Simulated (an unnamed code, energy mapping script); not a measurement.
# Spin model of VCl2O monolayer from collinear orders, part 3 of 3

Wanted: the magnetic order of VCl2O monolayer, its couplings and an estimate of its ordering temperature, by PBE+U (4.16 eV).

PBE with U = 4.16 eV on V d, ortho-atomic projectors; plane waves, U on orthogonalised atomic orbitals unless named otherwise, collinear spin, no spin–orbit coupling.

So far. Step 9 (Compensated +− start in cell C (8 atoms)): The run ends antiferromagnetic, 7.82 meV a magnetic atom above the parallel order of its cell. Step 10 (Order 7: parallel, cell D of 12 atoms): The run ends ferromagnetic. For each magnetic atom its energy differs from the parallel run of the first cell by 0.15 meV, an error that one common reference would have brought in.

### Step 11. Order 8: uncompensated ++−, cell D of 12 atoms

This order reverses 1.33 of the 2 neighbours at 3.50 Å, 1.33 of the 2 neighbours at 3.74 Å and 1.33 of the 4 neighbours at 5.12 Å, counted for an average magnetic atom.

input.yaml

```yaml
crystal:
  lattice:
    - [3.73957, 3.50306, 0.0]
    - [0.0, 10.50918, 0.0]
    - [0.0, 0.0, 18.309677]
  atoms:
    - { symbol: V, position: [0.062003, 0.979332333, 0.5], spin: 2.0 }
    - { symbol: V, position: [0.062003, 0.312665667, 0.5], spin: 2.0 }
    - { symbol: V, position: [0.062003, 0.645999, 0.5], spin: -2.0 }
    - { symbol: Cl, position: [0.004547, 0.165151, 0.409619] }
    - { symbol: Cl, position: [0.004547, 0.498484333, 0.409619] }
    - { symbol: Cl, position: [0.004547, 0.831817667, 0.409619] }
    - { symbol: Cl, position: [0.004547, 0.165151, 0.590381] }
    - { symbol: Cl, position: [0.004547, 0.498484333, 0.590381] }
    - { symbol: Cl, position: [0.004547, 0.831817667, 0.590381] }
    - { symbol: O, position: [0.513588, 0.828804, 0.5] }
    - { symbol: O, position: [0.513588, 0.162137333, 0.5] }
    - { symbol: O, position: [0.513588, 0.495470667, 0.5] }
magnetization:
  spin_polarized: true
kpoints:
  mp_grid: { grid: [7, 4, 1] }
hamiltonian:
  xc: pbe
  hubbard:
    sites:
      - { species: V, l: d, u_eff: 4.16 }
      - { site: 0, l: d, u_eff: 4.16, starting_ns: [{ spin: up, occupation_matrix: v1_major }, { spin: down, occupation_matrix: v1_minor }] }
      - { site: 1, l: d, u_eff: 4.16, starting_ns: [{ spin: up, occupation_matrix: v1_major }, { spin: down, occupation_matrix: v1_minor }] }
      - { site: 2, l: d, u_eff: 4.16, starting_ns: [{ spin: up, occupation_matrix: v1_minor }, { spin: down, occupation_matrix: v1_major }] }
    projectors: ortho-atomic
    occupation_matrices:
      v1_major:
        matrix:
          - [0.844, 0.0, 0.0, 0.266, 0.0]
          - [0.0, 0.31, 0.0, 0.0, 0.0]
          - [0.0, 0.0, 0.295, 0.0, 0.0]
          - [0.266, 0.0, 0.0, 0.522, 0.0]
          - [0.0, 0.0, 0.0, 0.0, 0.322]
      v1_minor:
        matrix:
          - [0.107, 0.0, 0.0, -0.11, 0.0]
          - [0.0, 0.187, 0.0, 0.0, 0.0]
          - [0.0, 0.0, 0.245, 0.0, 0.0]
          - [-0.11, 0.0, 0.0, 0.249, 0.0]
          - [0.0, 0.0, 0.0, 0.0, 0.19]
scf:
  occupations: { method: fermi_dirac, width: 0.03 }
output:
  eigenvalues: true
```

On the command line:

```console
> dft run input.yaml --threads 4 --pin off --max-ram 8192MiB --backend cpu --events-out ev --progress --plain --runs-dir out
```

Numbers of over 12 decimals in the logs are rounded to 6 here.

The program printed:

```text
[...]
Crystal: 12 atoms, lattice volume = 719.567 Å³
Basis set: ecut = 420 eV, 14093 PW (Γ)
Bands: 65, of which v1, the nominal top of the filled ones, is band 50 counted from 1 (49 counted from 0)
Symmetry: 2 space group operations
[...]
k-points: 15 of 28 (time reversal used)
[...]
Starting moments: Σ|m| = 6 μB on 3 of 12 sites
[...]
k-point 1 ↑: bands = [... 46 lower, -4.5173, -4.4567, -4.4400, -4.4211, -2.0333, -1.8139, -1.3047, -1.2217, ... 11 higher]
  k-point 2 ↑: bands = [... 46 lower, -4.4852, -4.3967, -4.3520, -4.3018, -1.9070, -1.8042, -1.4459, -1.3595, ... 11 higher]
  k-point 14 ↓: bands = [... 46 lower, -4.4994, -4.4006, -4.3745, -1.6532, -1.6268, -0.8436, -0.7958, -0.7108, ... 11 higher]
Occupation matrices written to <dir>
[key lines of the parts left out:]
SCF converged after 20 iterations
Magnetization: 1.0000 μB (50.0000 up, 49.0000 down)
Free energy (F): -16918.111395 eV
Fermi energy:    -3.186776 eV
```

Run time: 52 s. Hardware: 4 threads of Arm Neoverse V2, shared host; peak memory 2.2 GiB; 3.4 min of CPU time.

The run ends ferrimagnetic, 5.53 meV a magnetic atom above the parallel order of its cell.

### Step 12. Order 9: parallel, cell E of 12 atoms

The parallel order again, as the reference for this cell.

This run holds the same structure in another cell (a 5.124 → 11.219 Å, b 10.509 → 3.503 Å, γ 46.9 → 90.0°).

input.yaml

```yaml
crystal:
  lattice:
    - [11.21871, 0.0, 0.0]
    - [0.0, 3.50306, 0.0]
    - [0.0, 0.0, 18.309677]
  atoms:
    - { symbol: V, position: [0.020667667, 0.0, 0.5], spin: 2.0 }
    - { symbol: V, position: [0.354001, 0.0, 0.5], spin: 2.0 }
    - { symbol: V, position: [0.687334333, 0.0, 0.5], spin: 2.0 }
    - { symbol: Cl, position: [0.001515667, 0.5, 0.409619] }
    - { symbol: Cl, position: [0.334849, 0.5, 0.409619] }
    - { symbol: Cl, position: [0.668182333, 0.5, 0.409619] }
    - { symbol: Cl, position: [0.001515667, 0.5, 0.590381] }
    - { symbol: Cl, position: [0.334849, 0.5, 0.590381] }
    - { symbol: Cl, position: [0.668182333, 0.5, 0.590381] }
    - { symbol: O, position: [0.171196, 0.0, 0.5] }
    - { symbol: O, position: [0.504529333, 0.0, 0.5] }
    - { symbol: O, position: [0.837862667, 0.0, 0.5] }
magnetization:
  spin_polarized: true
kpoints:
  mp_grid: { grid: [3, 7, 1] }
hamiltonian:
  xc: pbe
  hubbard:
    sites:
      - { species: V, l: d, u_eff: 4.16 }
      - { site: 0, l: d, u_eff: 4.16, starting_ns: [{ spin: up, occupation_matrix: v1_major }, { spin: down, occupation_matrix: v1_minor }] }
      - { site: 1, l: d, u_eff: 4.16, starting_ns: [{ spin: up, occupation_matrix: v1_major }, { spin: down, occupation_matrix: v1_minor }] }
      - { site: 2, l: d, u_eff: 4.16, starting_ns: [{ spin: up, occupation_matrix: v1_major }, { spin: down, occupation_matrix: v1_minor }] }
    projectors: ortho-atomic
    occupation_matrices:
      v1_major:
        matrix:
          - [0.844, 0.0, 0.0, 0.266, 0.0]
          - [0.0, 0.31, 0.0, 0.0, 0.0]
          - [0.0, 0.0, 0.295, 0.0, 0.0]
          - [0.266, 0.0, 0.0, 0.522, 0.0]
          - [0.0, 0.0, 0.0, 0.0, 0.322]
      v1_minor:
        matrix:
          - [0.107, 0.0, 0.0, -0.11, 0.0]
          - [0.0, 0.187, 0.0, 0.0, 0.0]
          - [0.0, 0.0, 0.245, 0.0, 0.0]
          - [-0.11, 0.0, 0.0, 0.249, 0.0]
          - [0.0, 0.0, 0.0, 0.0, 0.19]
scf:
  occupations: { method: fermi_dirac, width: 0.03 }
output:
  eigenvalues: true
```

The program printed:

```text
[...]
Crystal: 12 atoms, lattice volume = 719.567 Å³
Basis set: ecut = 420 eV, 14051 PW (Γ)
Bands: 65, of which v1, the nominal top of the filled ones, is band 50 counted from 1 (49 counted from 0)
Symmetry: 12 space group operations
[...]
k-points: 8 of 21 (time reversal used)
[...]
Starting moments: Σ|m| = 6 μB on 3 of 12 sites
[...]
k-point 1 ↑: bands = [... 46 lower, -4.6873, -4.5541, -4.3835, -4.3831, -4.3831, -2.3192, -2.0637, -1.1469, ... 11 higher]
  k-point 2 ↑: bands = [... 46 lower, -4.6438, -4.5378, -4.5378, -4.4499, -4.4333, -2.1994, -2.1631, -1.1764, ... 11 higher]
  k-point 7 ↓: bands = [... 46 lower, -4.4589, -4.3498, -1.0381, -0.8374, -0.5789, -0.5431, -0.0313, 0.0368, ... 11 higher]
Occupation matrices written to <dir>
[key lines of the parts left out:]
SCF converged after 17 iterations
Magnetization: 3.0000 μB (51.0000 up, 48.0000 down)
Free energy (F): -16918.128771 eV
Fermi energy:    -3.294635 eV
```

Run time: 25 s. Hardware: 4 threads; peak memory 1.6 GiB.

The run ends ferromagnetic. For each magnetic atom its energy differs from the parallel run of the first cell by -0.11 meV, an error that one common reference would have brought in.

### Step 13. Uncompensated ++− start in cell E (12 atoms)

This order reverses 0 of the 2 neighbours at 3.50 Å, 1.33 of the 2 neighbours at 3.74 Å and 2.67 of the 4 neighbours at 5.12 Å, counted for an average magnetic atom.

Edit input.yaml of step 12 so:

```diff
@@ -8,3 +8,3 @@
     - { symbol: V, position: [0.354001, 0.0, 0.5], spin: 2.0 }
-    - { symbol: V, position: [0.687334333, 0.0, 0.5], spin: 2.0 }
+    - { symbol: V, position: [0.687334333, 0.0, 0.5], spin: -2.0 }
     - { symbol: Cl, position: [0.001515667, 0.5, 0.409619] }
@@ -29,3 +29,3 @@
       - { site: 1, l: d, u_eff: 4.16, starting_ns: [{ spin: up, occupation_matrix: v1_major }, { spin: down, occupation_matrix: v1_minor }] }
-      - { site: 2, l: d, u_eff: 4.16, starting_ns: [{ spin: up, occupation_matrix: v1_major }, { spin: down, occupation_matrix: v1_minor }] }
+      - { site: 2, l: d, u_eff: 4.16, starting_ns: [{ spin: up, occupation_matrix: v1_minor }, { spin: down, occupation_matrix: v1_major }] }
     projectors: ortho-atomic
```

The program printed:

```text
[...]
Crystal: 12 atoms, lattice volume = 719.567 Å³
Basis set: ecut = 420 eV, 14051 PW (Γ)
Bands: 65, of which v1, the nominal top of the filled ones, is band 50 counted from 1 (49 counted from 0)
Symmetry: 4 space group operations
[...]
k-points: 8 of 21 (time reversal used)
[...]
Starting moments: Σ|m| = 6 μB on 3 of 12 sites
[...]
k-point 1 ↑: bands = [... 46 lower, -4.6006, -4.4097, -4.4068, -4.3918, -2.0830, -1.8669, -1.1327, -1.1103, ... 11 higher]
  k-point 2 ↑: bands = [... 46 lower, -4.6107, -4.5705, -4.4838, -4.4536, -1.9840, -1.9588, -1.1649, -1.0930, ... 11 higher]
  k-point 7 ↓: bands = [... 46 lower, -4.4418, -4.4380, -4.2958, -1.7280, -1.6021, -0.7808, -0.7059, -0.5593, ... 11 higher]
Occupation matrices written to <dir>
[key lines of the parts left out:]
SCF converged after 20 iterations
Magnetization: 1.0000 μB (50.0000 up, 49.0000 down)
Free energy (F): -16918.115353 eV
Fermi energy:    -3.183014 eV
```

Wall time 29 s (4 threads); peak memory 1.6 GiB.

The run ends ferrimagnetic, 4.47 meV a magnetic atom above the parallel order of its cell.

### Step 14. From energies to couplings

Each energy difference is a sum of couplings weighted by the pairs that the order reverses. A few near shells are fitted to the differences by least squares. Energies are those extrapolated to zero occupation width, not the free energies F.

Energies from the parallel order of the same cell:

```
                      order  atoms  energy (meV a magnetic atom)  moments (μB)  moments kept as typed  opposed neighbours at 3.50, 3.74, 5.12 Å
         parallel in cell A      8                          0.00          0.85                    yes                                   0, 0, 0
   compensated +− in cell A      8                          4.89          0.83                    yes                                   2, 0, 4
         parallel in cell B      8                          0.00          0.85                    yes                                   0, 0, 0
   compensated +− in cell B      8                          6.42          0.83                    yes                                   0, 2, 4
         parallel in cell C      8                          0.00          0.85                    yes                                   0, 0, 0
   compensated +− in cell C      8                          7.82          0.81                    yes                                   2, 2, 0
         parallel in cell D     12                          0.00          0.85                    yes                                   0, 0, 0
uncompensated ++− in cell D     12                          5.53  0.81 to 0.83                    yes                          1.33, 1.33, 1.33
         parallel in cell E     12                          0.00          0.85                    yes                                   0, 0, 0
uncompensated ++− in cell E     12                          4.47  0.82 to 0.84                    yes                             0, 1.33, 2.67
```

Couplings from the energies, with E = −Σ J e·e over ordered pairs:

```
pair  distance (Å)  neighbours  J (meV)
 V–V          3.50           2    0.776
 V–V          3.74           2     1.18
 V–V          5.12           4    0.223
 V–V          7.01           2   -0.105
```

These orders cannot tell some unfitted shells from fitted ones: the value at 3.74 Å holds J(3.74) + 2 J(7.94) and the value at 7.01 Å holds J(7.01) − J(7.94); other unfitted shells add to the values wholly or in part.

Adding the shell at 7.48 Å gives 0.79, 1.2, 0.22, -0.17 and 0.073 meV, an exact solve that tests nothing.

### Step 15. What came out

- lowest order tried: parallel
- largest fitted value (a combination of shells), V–V at 3.74 Å: 1.18 meV

In words: Of the orders tried, VCl2O monolayer prefers parallel moments under PBE+U (4.16 eV). The largest fitted value is 1.2 meV, at 3.74 Å. It is a combination of shells that these orders cannot split, so neither its size nor its sign can be laid on that pair alone. The orders also reverse pairs at 7.48 and 7.94 Å, which are not fitted, so the fitted values hold their part too. With 5 differences for 4 couplings the fit misses by 0.13 meV at most, a small part of the spread. In the fitted orders moments change by up to 4.9 % against the parallel run of the same cell, so their size stays put.

[Logs and program files are shortened in this print: banners, set-up blocks, solver, clock and traceback lines can be left out without a mark of their own.]

[Logs are printed without paths, hosts, clocks, repeated set-up lines and the standing remarks that a program may print on its own settings, such as how far it seeks lower states.]

[Hosts, paths, dates, database ids (printed as entryN), source tags and the programs' standing remarks are cut or masked in the printed files.]

[Where a cell is said to come from a database of computed structures, the database is the Materials Project.]
